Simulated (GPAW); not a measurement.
Consider Cd2TeSe (P3m1).

```cif
data_structure
_symmetry_space_group_name_H-M 'P 1'
_symmetry_Int_Tables_number 1
_cell_length_a 4.4913
_cell_length_b 4.4913
_cell_length_c 7.3413
_cell_angle_alpha 90.000
_cell_angle_beta 90.000
_cell_angle_gamma 120.000
_cell_volume 128.25
loop_
_atom_site_label
_atom_site_type_symbol
_atom_site_fract_x
_atom_site_fract_y
_atom_site_fract_z
_atom_site_occupancy
Te1 Te 0.00000 0.00000 0.62789 1
Cd2 Cd 0.00000 0.00000 0.01511 1
Cd3 Cd 0.66667 0.33333 0.48370 1
Se4 Se 0.66667 0.33333 0.12131 1
```

Absorber: atom 4, with 1 Cd at 2.66 Å and 3 Cd at 2.71 Å (tetrahedral, site symmetry 3m). Method: GPAW, LDA, excited-electron core hole (neutral cell), 12-atom cell with 7.8 Å between holes, 4×4×4 k points, dipole transitions, Gaussian full width 2.33 eV up to 4 eV, rising linearly to 3.5 eV at 25 eV.

Question: Where do the maxima of the Se K edge fall?

Main maxima up to 30 eV above the zero (height): 3.8 eV (1.45), 12.8 eV (0.98), 18.6 eV (0.95) and 28.2 eV (1.06). A K edge sees empty p states on the absorber. 

The Se K spectrum (energy from the lowest empty level; intensity scaled to a mean of 1 over the first 20 eV; polarised curves are means over the symmetry-equivalent atoms):

```
E (eV)  isotropic  ε ⊥ c  ε ∥ c
  -2.0       0.03   0.04   0.02
  -1.5       0.10   0.11   0.08
  -1.0       0.24   0.26   0.21
  -0.5       0.49   0.51   0.44
   0.0       0.79   0.81   0.77
   0.5       1.09   1.08   1.11
   1.0       1.30   1.27   1.36
   1.5       1.40   1.37   1.45
   2.0       1.42   1.42   1.42
   2.5       1.43   1.46   1.35
   3.0       1.43   1.49   1.31
   3.5       1.44   1.49   1.34
   4.0       1.45   1.47   1.41
   4.5       1.42   1.41   1.43
   5.0       1.32   1.31   1.35
   5.5       1.17   1.17   1.17
   6.0       1.01   1.02   0.99
   6.5       0.87   0.87   0.87
   7.0       0.76   0.74   0.81
   7.5       0.69   0.63   0.80
   8.0       0.64   0.56   0.78
   8.5       0.62   0.55   0.76
   9.0       0.63   0.58   0.74
   9.5       0.68   0.65   0.73
  10.0       0.74   0.74   0.73
  10.5       0.81   0.84   0.74
  11.0       0.87   0.93   0.76
  11.5       0.92   0.99   0.79
  12.0       0.96   1.04   0.81
  12.5       0.98   1.05   0.83
  13.0       0.98   1.05   0.86
  13.5       0.97   1.01   0.89
  14.0       0.96   0.97   0.93
  14.5       0.93   0.92   0.96
  15.0       0.91   0.87   0.99
  15.5       0.89   0.84   1.00
  16.0       0.88   0.82   1.01
  16.5       0.89   0.82   1.02
  17.0       0.91   0.84   1.04
  17.5       0.93   0.86   1.05
  18.0       0.94   0.89   1.05
  18.5       0.95   0.91   1.03
  19.0       0.94   0.92   0.99
  19.5       0.93   0.93   0.93
  20.0       0.91   0.93   0.87
  20.5       0.89   0.92   0.82
  21.0       0.87   0.90   0.79
  21.5       0.86   0.89   0.79
  22.0       0.86   0.88   0.81
  22.5       0.87   0.89   0.84
  23.0       0.90   0.91   0.87
  23.5       0.92   0.94   0.89
  24.0       0.95   0.97   0.91
  24.5       0.97   1.00   0.91
  25.0       0.99   1.03   0.90
  25.5       1.00   1.05   0.89
  26.0       1.01   1.07   0.89
  26.5       1.03   1.09   0.91
  27.0       1.04   1.09   0.94
  27.5       1.05   1.09   0.97
  28.0       1.06   1.08   1.01
  28.5       1.06   1.06   1.05
  29.0       1.04   1.03   1.07
  29.5       1.03   0.99   1.09
  30.0       1.01   0.96   1.10
  30.5       0.99   0.93   1.11
  31.0       0.97   0.90   1.12
  31.5       0.96   0.89   1.12
  32.0       0.96   0.89   1.11
```

The script folds with a Gaussian, whereas the core hole's own line is a Lorentzian, so the onset is too steep and the first peak too high. The unit cell's mesh shows no gap over 0.35 eV. That is right for a metallic compound; for a small-gap or correlated insulator it would be the fault of the functional or of the assumed magnetic order, and the hole would be screened too well. Lifetime broadening is put in by hand, and intensities beyond about 20 eV depend on it and on the partial waves. The structure is a computed Materials Project entry and may be a hypothetical form.

What the underlying runs cost (GPAW, LDA, Cd2TeSe, cutoff 430 eV), all on 4 MPI ranks of Arm Neoverse V2, shared host:

| run | atoms | k-mesh | spectrum's k-mesh | empty bands | core hole | wall time |
| --- | --- | --- | --- | --- | --- | --- |
| SCF | 4 | 6×6×4 | – | – | – | 15 s |
| core-level spectrum | 12 | 4×4×4 | 4×4×4 | 231 | XCH | 17 min |

[Banner, clock and machine lines of the logs are left out without a mark of their own.]

[Logs are printed without paths, hosts, clocks, repeated set-up lines and the standing remarks that a program may print on its own settings, such as how far it seeks lower states.]

[Hosts, paths, dates, database ids (printed as entryN), source tags and the programs' standing remarks are cut or masked in the printed files.]

[Lists of maxima count a maximum above −3 eV only where it reaches 4 % of the highest in the window and stands out from its surroundings by 2 % of it (1.5 % where it reaches 55 %); shoulders and weaker maxima are passed over, and of the rest the first, up to two pre-edge ones and the few strongest are named.]
